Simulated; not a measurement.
# AlN (P6_3mc): G0W0 against the exchange fraction of its start

Wanted: the sensitivity of G0W0 for AlN (P6_3mc) to the exact-exchange fraction.

Main program and level: unnamed code; G0W0 on a series of starts, plane waves, PAW.

The database entry behind the starting cell differs from later determinations by our own check (inner coordinate u about 0.002 short), so it need not match the best structure at ambient conditions.

### Step 1. The starting structure

Symmetry: P6_3mc, No. 186, hexagonal system. The conventional cell has a = 3.113 Å, b = 3.113 Å, c = 4.981 Å, α = 90.00°, β = 90.00°, γ = 120.00°. Nearest to Al lie 4 N at 1.89 Å. Nearest to N lie 4 Al at 1.89 Å. Farther neighbours and most contacts between anions are not listed.

The cell and positions come from the Crystallography Open Database and are kept as given unless a step says otherwise.

### Step 2. Start PBE

Now the one-shot GW correction: screening in the RPA, then the self-energy of the levels asked for. This step takes PAW set soft_1 files.

This step: G0W0 on PBE, plane waves, PAW; PAW set soft_1.

input.yaml

```yaml
crystal:
  lattice:
    - [3.113, 0.0, 0.0]
    - [-1.5565, 2.695937082, 0.0]
    - [0.0, 0.0, 4.981]
  atoms:
    - { symbol: Al, position: [0.3333333333, 0.6666666667, 0.0] }
    - { symbol: Al, position: [0.6666666667, 0.3333333333, 0.5] }
    - { symbol: "N", position: [0.3333333333, 0.6666666667, 0.38] }
    - { symbol: "N", position: [0.6666666667, 0.3333333333, 0.88] }
kpoints:
  mp_grid: { grid: [9, 9, 4] }
hamiltonian:
  xc: pbe
  pseudopotentials: { kind: paw, paw: { folder: soft_1 } }
scf:
  occupations: { method: fixed }
gw:
  n_empty_bands: 174
  ecut_chi: 150.0
  qp_bands: [v2, c2]
  qp_kpoints: band_edges
  screening: { model: contour_deformation }
```

On the command line:

```bash
$ dft run input.yaml --threads 3 --pin off --max-ram 92160MiB --backend cuda --events-out ev --progress --plain --runs-dir out --devices 1 --max-vram 13GiB
```

Numbers of over 12 decimals in the logs are rounded to 6 here.

Output:

```text
GPUs: using 1 of 1 available (devices: 1).
Engine: dft, x86_64-unknown-linux-gnu
Pseudopotentials: kind: paw
Pseudopotential: Al, paw, valence charge 3, recommended cutoff 420 eV (normal), soft_1/Al.paw
Pseudopotential: N, paw, valence charge 5, recommended cutoff 420 eV (normal), soft_1/N.paw
Functional definition: PBE
  parameter kappa = 0.804
  parameter beta = 0.066725
  exchange = pbe_x(kappa = kappa, mu = beta*pi^2/3)
  correlation = pbe_c(beta = beta)
device memory: the entry about to start is reckoned to put 0.7 GiB on a device that reports 30.5 GiB free (of which the cap on the GPU budget leaves the run 13.0 GiB)
GPU FFT provider: cuFFT
GPU libraries: cuBLAS 13.8.2, cuFFT 12.4.0, cuSOLVER 12.3.4
Crystal: 4 atoms, lattice volume = 41.803 Å³
Basis set: ecut = 420 eV, 809 PW (Γ)
Bands: 12, of which v1, the nominal top of the filled ones, is band 8 counted from 1 (7 counted from 0)
Symmetry: 12 space group operations
Space group: P63mc (ITA 186), of the structure as read, at distance tolerance 3.5e-5 Å
k-points: 36 of 324 (time reversal used)
Non-local potential: Al, projectors of the file, l = 0: 2, l = 1: 2, l = 2: 1
Non-local potential: N, projectors of the file, l = 0: 2, l = 1: 2, l = 2: 1
PAW form: soft (Blöchl's): semilocal exchange-correlation on the pseudo side does not see the compensation charge
PAW one-centre angular grid: Al, 110 points (default); XC on 64 Gauss nodes
PAW one-centre angular grid: N, 110 points (default); XC on 64 Gauss nodes
Initial density: superposition of atomic densities (chi_scale 0.1, normalization cell, long waves kept (reshape's long-wave potential 0.00 eV rms))
Initial wavefunctions: pseudopotential atomic-orbital guess
GPU buffer pool allocated for 20736 grid points (all kernels)
GPU transforms: local potential and band sums: pruned to the plane-wave sphere, on 24×24×36
Functional: x = pbe(κ = 0.804, μ = 0.219515), c = pbe(β = 0.066725)
SCF iter   1: F=—  HF=-1851.407639 eV  |F-HF|=—  |Δ(HF+E_count)|=         —  Δρ=1.39e-1  dr2=9.84e0  ethr=3.10e-3  ⟨swp⟩=4.9  Hψ=2338  notcnv=0  defer=15
preconditioner: auto → none  [insulator: Δε(μ)=5.473 eV  Ē_g=14.252 eV  n_scr=2 (ndim 8)  ℏωp=23.0 eV  f_vac=0.000  ε∞_Penn≈3.6]
SCF iter   2: F=—  HF=-1848.930477 eV  |F-HF|=—  |Δ(HF+E_count)|=    2.48e0  Δρ=7.66e-2  dr2=1.45e0  ethr=3.10e-3  ⟨swp⟩=3.0  Hψ=1294  notcnv=0  defer=65
SCF iter   3: F=—  HF=-1848.522039 eV  |F-HF|=—  |Δ(HF+E_count)|=   4.08e-1  Δρ=2.33e-2  dr2=1.15e-1  ethr=3.10e-3  ⟨swp⟩=2.2  Hψ=1044  notcnv=0  defer=64
SCF iter   4: F=—  HF=-1848.509724 eV  |F-HF|=—  |Δ(HF+E_count)|=   1.23e-2  Δρ=1.37e-3  dr2=3.90e-4  ethr=7.19e-4  ⟨swp⟩=2.0  Hψ=504  notcnv=0  defer=72
SCF iter   5: F=—  HF=-1848.509571 eV  |F-HF|=—  |Δ(HF+E_count)|=   1.53e-4  Δρ=3.69e-4  dr2=1.41e-5  ethr=2.44e-6  ⟨swp⟩=2.1  Hψ=691  notcnv=0  defer=72
SCF iter   6: F=—  HF=-1848.509576 eV  |F-HF|=—  |Δ(HF+E_count)|=   4.59e-6  Δρ=2.99e-5  dr2=2.36e-7  ethr=8.81e-8  ⟨swp⟩=2.0  Hψ=718  notcnv=0  defer=1
SCF iter   7: F=-1848.509576 eV  HF=-1848.509576 eV  |F-HF|=1.90e-9  |Δ(HF+E_count)|=   8.53e-8  Δρ=2.67e-6  dr2=1.62e-9  ethr=6.25e-10  ⟨swp⟩=4.1  Hψ=1990  notcnv=0
SCF 1 converged in 7 iterations: F = -1848.509576 eV  dr2 = 1.62e-9
[...]
device memory: the entry about to start is reckoned to put 0.9 GiB on a device that reports 28.6 GiB free (of which the cap on the GPU budget leaves the run 13.0 GiB)
NSCF: frozen V_eff on 36 k-points, pencils in batches of 32, up to order 48
[...]
device memory: the entry about to start is reckoned to put 3.3 GiB on a device that reports 31.1 GiB free (of which the cap on the GPU budget leaves the run 13.0 GiB)
NSCF: frozen V_eff on 36 k-points
G₀W₀ screening: q 1/36
[... further progress lines ...]
device memory: the entry about to start is reckoned to put 0.3 GiB on a device that reports 30.6 GiB free (of which the cap on the GPU budget leaves the run 13.0 GiB)
NSCF: frozen V_eff on 1 k-points
device memory: the entry about to start is reckoned to put 0.3 GiB on a device that reports 30.6 GiB free (of which the cap on the GPU budget leaves the run 13.0 GiB)
NSCF: frozen V_eff on 1 k-points
SCF converged after 7 iterations
Free energy (F): -1848.509576 eV
Harris-Foulkes:  -1848.509576 eV  (|F-HF|=1.90e-9)
Internal energy: -1848.509576 eV  (E = F + TS)
E sigma→0 (E₀):  -1848.509576 eV
Fermi energy:    7.111767 eV
--- Per-component energies (eV) ---
  E_band       = 30.278274
  E_kinetic    = 313.400487
  E_local      = -420.936205  (includes V_loc(G=0)·N_el)
  E_nonlocal   = 89.113192
  E_hartree    = 155.473365
  E_xc         = -198.150340
  E_vxc        = -214.039096  (∫ρ·V_xc dr)
  E_paw        = -1195.748585  (= ΣΔE_a)
  E_vpaw       = -48.208912  (= ΣTr[D̂ρ^β])
  E_aug_tail   = 0.001782  (compensation charges beyond the density's cutoff)
  E_ewald      = -591.663270
  E_smearing   = -0.000000  (= −TS)
  E_closure    = 0.000000  (closes the sum)
  Σ components = -1848.509576   (vs F -1848.509576, Δ=0.00e0)
--- Band table (eV; the first three rows and the last of 36) ---
  k-point 0: bands = [... 4 lower, 6.2838, 6.9322, 6.9322, 7.1118, 11.3254, 13.7809, 17.7266, 18.2820]
  k-point 1: bands = [... 4 lower, 6.3741, 6.3741, 6.8324, 6.8324, 12.2810, 13.8983, 17.3971, 18.2492]
  k-point 2: bands = [... 4 lower, 6.5984, 6.5984, 6.5984, 6.5984, 13.5794, 13.5794, 17.4641, 17.4641]
  k-point 35: bands = [... 4 lower, 3.2955, 3.2955, 6.3351, 6.3351, 14.5441, 14.5441, 14.9797, 14.9797]
--- G₀W₀: contour deformation, 6 samples at zero and on the imaginary axis and 2 off it, 324 q-points, 174 empty bands' worth ---
  eigenvalues of the whole cell's RPA ε∞ on this k-mesh (on a slab, of 1 + 4πα/V) = 4.1732, 4.1732, 4.3689; static W/v taken at q = 0 is 0.234949
  bands read: the sum over 182 bands ends inside a degenerate multiplet in 1 slot, whose members it reads at an even weight; the widest, k=0: bands 182 to 183 (counted from 1) at 1/2 each
  gw.qp_kpoints: band_edges: 19 of 36 stored k-points solved, in 1 pass; an edge of the gap read off the rows below is read off those points alone
    valence top: of the k-points left out ik 7 came nearest to being solved in a further pass, in band 8 (counted from 1, as in the quasiparticle table): it holds the edge there only if its correction is more favourable than any solved in that band by at least 0.520 eV; those differ by 0.245 eV
    conduction bottom: of the k-points left out ik 25 came nearest to being solved in a further pass, in band 9 (counted from 1, as in the quasiparticle table): it holds the edge there only if its correction is more favourable than any solved in that band by at least 0.896 eV; those differ by 0.428 eV
    ik  band        ε_KS         Σx   Σc(E_QP)       V_xc       Z   E_QP_lin       E_QP  E_QP is
     0     7      6.9322   -21.6852     3.0616   -17.6722  0.7821     5.9726     5.9809  root
     0     8      7.1118   -21.7800     3.0401   -17.8135  0.7817     6.1775     6.1853  root
     0     9     11.3254    -9.8409    -3.8923   -14.4588  0.8172    12.0543    12.0510  root
     0    10     13.7809    -7.9625    -4.4177   -13.2055  0.8238    14.6112    14.6061  root
     1     7      6.8324   -21.6940     3.0993   -17.6285  0.7816     5.8575     5.8662  root
     1     8      6.8324   -21.6940     3.0993   -17.6285  0.7816     5.8575     5.8662  root
     1     9     12.2810   -10.1708    -3.9866   -14.9415  0.8108    13.0693    13.0651  root
     1    10     13.8983    -8.2564    -4.4514   -13.5502  0.8194    14.7461    14.7406  root
     2     7      6.5984   -21.6949     3.1721   -17.5255  0.7805     5.5915     5.6010  root
     2     8      6.5984   -21.6949     3.1721   -17.5255  0.7805     5.5915     5.6010  root
     2     9     13.5794    -9.3927    -4.3775   -14.6354  0.8085    14.4507    14.4446  root
     2    10     13.5794    -9.3927    -4.3775   -14.6354  0.8085    14.4507    14.4446  root
     3     7      6.9052   -21.7473     3.0817   -17.7104  0.7818     5.9416     5.9500  root
     3     8      7.0423   -21.7785     3.0606   -17.7829  0.7814     6.0992     6.1072  root
[...]
33    10     15.4783    -7.6654    -4.8736   -13.4154  0.7930    16.3633    16.3547  root
    35     7      6.3351   -21.7318     3.2373   -17.4713  0.7787     5.3014     5.3119  root
    35     8      6.3351   -21.7318     3.2373   -17.4713  0.7787     5.3014     5.3119  root
    35     9     14.5441    -6.8473    -4.6195   -12.2058  0.8053    15.2884    15.2830  root
    35    10     14.5441    -6.8473    -4.6195   -12.2058  0.8053    15.2884    15.2830  root
```

Run time: 32 s. Hardware: 1 × NVIDIA H100 80GB HBM3 (shared by 6 runs) with 3 threads of AMD EPYC 7R13 (Zen 3), shared host; peak memory 1.3 GiB; 54 s of CPU time.

In the SCF lines HF is the Harris–Foulkes energy and dr2 the Hartree energy of the density residual, in eV; the loop may stop once dr2 is under the threshold and the program's other checks hold. Hψ counts applications of the Hamiltonian.

This step gave:

```
bands summed                                 : 182
RPA ε∞ on this mesh (eigenvalues)            : 4.173, 4.173, 4.369
plane waves in the screening matrix          : 159
q-points in the mesh                         : 324
G0W0 gap on the mesh                         : 5.866 eV
k of the valence top                         : 0, 0, 0
k of the conduction bottom                   : 0, 0, 0
starting gap on the mesh                     : 4.214 eV
Z at the valence top                         : 0.7817
Z at the conduction bottom                   : 0.8172
least direct G0W0 gap on the computed points : 5.866 eV
```

The gap on the mesh goes from 4.21 eV to 5.87 eV, a correction of +1.65 eV. Between the two edge states, bare exchange in place of the xc potential would open the gap by 8.58 eV, and correlation takes back 6.93 eV.

### Step 3. Start PBE with 5 % screened exact exchange

The share of exact exchange in the start is moved, to follow start and result together. These starts are built on PBE, whatever the semilocal base run was.

This step: G0W0 on PBE, screened, (fraction 0.05, omega 0.2078 1/A), plane waves, PAW; PAW set soft_1.

input.yaml, as its differences from that of step 2:

```diff
@@ -13,3 +13,6 @@
 hamiltonian:
-  xc: pbe
+  xc:
+    exchange: pbe
+    correlation: pbe
+    exx: { coeff: 0.05, omega: 0.2078 }
   pseudopotentials: { kind: paw, paw: { folder: soft_1 } }
```

Output:

```text
GPUs: using 1 of 1 available (devices: 1).
[...]
davidson cushion auto → on  (no smearing: the cushion is to keep the highest requested band from converging to the state above it; pin scf.eigensolver.cushion to override)
[...]
GPU FFT provider: cuFFT
GPU libraries: cuBLAS 13.8.2, cuFFT 12.4.0, cuSOLVER 12.3.4
Crystal: 4 atoms, lattice volume = 41.803 Å³
Basis set: ecut = 420 eV, 809 PW (Γ)
Bands: 12, of which v1, the nominal top of the filled ones, is band 8 counted from 1 (7 counted from 0)
Symmetry: 12 space group operations
[...]
k-points: 36 of 324 (time reversal used)
[...]
GPU buffer pool allocated for 20736 grid points (all kernels)
[...]
SCF iter   1: F=—  HF=-1851.403173 eV  |F-HF|=—  |Δ(HF+E_count)|=         —  Δρ=1.39e-1  dr2=9.86e0  ethr=1.00e-1  ⟨swp⟩=4.4  Hψ=1692  notcnv=0
[...]
0     7      6.7495   -21.6886     2.9991   -17.8409  0.7879     5.8947     5.9009  root
     0     8      6.9322   -21.7827     2.9789   -17.9778  0.7875     6.1004     6.1062  root
     0     9     11.4122    -9.7547    -3.8714   -14.3194  0.8221    12.1084    12.1055  root
     0    10     13.8930    -7.9171    -4.3685   -13.0629  0.8285    14.6747    14.6704  root
     1     7      6.6475   -21.6962     3.0347   -17.7993  0.7874     5.7789     5.7854  root
     1     8      6.6475   -21.6962     3.0347   -17.7993  0.7874     5.7789     5.7854  root
     1     9     12.3748   -10.0674    -3.9637   -14.7771  0.8160    13.1244    13.1207  root
     1    10     14.0130    -8.2014    -4.4011   -13.3942  0.8243    14.8093    14.8047  root
[...]
35     7      6.1403   -21.7333     3.1668   -17.6531  0.7846     5.2190     5.2268  root
    35     8      6.1403   -21.7333     3.1668   -17.6531  0.7846     5.2190     5.2268  root
    35     9     14.6568    -6.7749    -4.5622   -12.0232  0.8107    15.3472    15.3429  root
    35    10     14.6568    -6.7749    -4.5622   -12.0232  0.8107    15.3472    15.3429  root
[key lines of the parts left out:]
Free energy (F): -1848.685193 eV
Fermi energy:    6.932162 eV
```

It took 51 s on 1 × NVIDIA H100 80GB HBM3 (shared by 6 runs) with 3 threads; peak memory 1.7 GiB.

This step gave:

```yaml
bands_summed: 182
rpa_eps_infinity_on_this_mesh_eigenvalues: 4.028, 4.028, 4.208
plane_waves_in_the_screening_matrix: 159
q_points_in_the_mesh: 324
g0w0_gap_on_the_mesh: 5.999 eV
k_of_the_valence_top: 0, 0, 0
k_of_the_conduction_bottom: 0, 0, 0
starting_gap_on_the_mesh: 4.480 eV
z_at_the_valence_top: 0.7875
z_at_the_conduction_bottom: 0.8221
least_direct_g0w0_gap_on_the_computed_points: 5.999 eV
```

Against the run with 9×9×4 mesh, 174 empty bands, screening to 150 eV, PAW set soft_1 files on PBE, the gap moves by +0.13 eV, while the start moved by +0.27 eV.

### Step 4. Start PBE with 10 % screened exact exchange

This step: G0W0 on PBE, screened, (fraction 0.1, omega 0.2078 1/A), plane waves, PAW; PAW set soft_1.

input.yaml, as its differences from that of step 3:

```diff
@@ -16,3 +16,3 @@
     correlation: pbe
-    exx: { coeff: 0.05, omega: 0.2078 }
+    exx: { coeff: 0.1, omega: 0.2078 }
   pseudopotentials: { kind: paw, paw: { folder: soft_1 } }
```

Output:

```text
GPUs: using 1 of 1 available (devices: 1).
[...]
GPU FFT provider: cuFFT
GPU libraries: cuBLAS 13.8.2, cuFFT 12.4.0, cuSOLVER 12.3.4
Crystal: 4 atoms, lattice volume = 41.803 Å³
Basis set: ecut = 420 eV, 809 PW (Γ)
Bands: 12, of which v1, the nominal top of the filled ones, is band 8 counted from 1 (7 counted from 0)
Symmetry: 12 space group operations
[...]
k-points: 36 of 324 (time reversal used)
[...]
1     9     12.4698    -9.9670    -3.9397   -14.6125  0.8210    13.1787    13.1756  root
     1    10     14.1282    -8.1476    -4.3516   -13.2389  0.8290    14.8717    14.8679  root
[...]
35     7      5.9436   -21.7349     3.0982   -17.8374  0.7902     5.1389     5.1444  root
    35     8      5.9436   -21.7349     3.0982   -17.8374  0.7902     5.1389     5.1444  root
    35     9     14.7690    -6.7043    -4.5062   -11.8431  0.8160    15.4051    15.4016  root
    35    10     14.7690    -6.7043    -4.5062   -11.8431  0.8160    15.4051    15.4016  root
[key lines of the parts left out:]
Free energy (F): -1848.866025 eV
Fermi energy:    6.750429 eV
```

The job ended after 63 s (1 × NVIDIA H100 80GB HBM3 (shared by 6 runs) with 3 threads; peak memory 1.7 GiB; 87 s of CPU time).

This step gave:

```yaml
bands_summed: 182
rpa_eps_infinity_on_this_mesh_eigenvalues: 3.893, 3.893, 4.060
plane_waves_in_the_screening_matrix: 159
g0w0_gap_on_the_mesh: 6.130 eV
k_of_the_valence_top: 0, 0, 0
k_of_the_conduction_bottom: 0, 0, 0
starting_gap_on_the_mesh: 4.750 eV
least_direct_g0w0_gap_on_the_computed_points: 6.130 eV
```

Against the run with 9×9×4 mesh, 174 empty bands, screening to 150 eV, PAW set soft_1 files on PBE with 5 % screened exact exchange, the gap moves by +0.13 eV, while the start moved by +0.27 eV.

### Step 5. Start PBE with 35 % screened exact exchange

This step: G0W0 on PBE, screened, (fraction 0.35, omega 0.2078 1/A), plane waves, PAW; PAW set soft_1.

input.yaml, as its differences from that of step 4:

```diff
@@ -16,3 +16,3 @@
     correlation: pbe
-    exx: { coeff: 0.1, omega: 0.2078 }
+    exx: { coeff: 0.35, omega: 0.2078 }
   pseudopotentials: { kind: paw, paw: { folder: soft_1 } }
```

Output:

```text
GPUs: using 1 of 1 available (devices: 1).
[...]
GPU FFT provider: cuFFT
GPU libraries: cuBLAS 13.8.2, cuFFT 12.4.0, cuSOLVER 12.3.4
Crystal: 4 atoms, lattice volume = 41.803 Å³
Basis set: ecut = 420 eV, 809 PW (Γ)
Bands: 12, of which v1, the nominal top of the filled ones, is band 8 counted from 1 (7 counted from 0)
Symmetry: 12 space group operations
[...]
k-points: 36 of 324 (time reversal used)
[...]
1     9     12.9604    -9.5048    -3.8082   -13.7924  0.8430    13.4410    13.4399  root
     1    10     14.7096    -7.8966    -4.1155   -12.4742  0.8499    15.1729    15.1717  root
[...]
35     7      4.9346   -21.7419     2.7824   -18.7950  0.8156     4.7700     4.7702  root
    35     8      4.9346   -21.7419     2.7824   -18.7950  0.8156     4.7700     4.7702  root
    35     9     15.3214    -6.3761    -4.2445   -10.9814  0.8393    15.6830    15.6822  root
    35    10     15.3214    -6.3761    -4.2445   -10.9814  0.8393    15.6830    15.6822  root
[key lines of the parts left out:]
Free energy (F): -1849.843259 eV
Fermi energy:    5.813211 eV
```

Run time: 94 s. Hardware: 1 × NVIDIA H100 80GB HBM3 (shared by 6 runs) with 3 threads; peak memory 1.7 GiB.

Numbers from this step:

* bands summed: 182
* RPA ε∞ on this mesh (eigenvalues): 3.356, 3.356, 3.473
* plane waves in the screening matrix: 159
* G0W0 gap on the mesh: 6.746 eV
* k of the valence top: 0, 0, 0
* k of the conduction bottom: 0, 0, 0
* starting gap on the mesh: 6.149 eV
* least direct G0W0 gap on the computed points: 6.746 eV

Against the run with 9×9×4 mesh, 174 empty bands, screening to 150 eV, PAW set soft_1 files on PBE with 10 % screened exact exchange, the gap moves by +0.62 eV, while the start moved by +1.40 eV.

(Part 1 of 2 ends here.)

[Paths, hosts, dates, memory and timing lines, banners, echoed tables and standing remarks are left out of the program output.]

[Logs are printed without paths, hosts, clocks, repeated set-up lines and the standing remarks that a program may print on its own settings, such as how far it seeks lower states.]

[Runs of the session that timed out or met a known fault of the program may be left out.]

[Cells called generated may have been cut or substituted from an entry of the Crystallography Open Database or the Materials Project.]

[Hosts, paths, dates, database ids (printed as entryN), source tags and the programs' standing remarks are cut or masked in the printed files.]
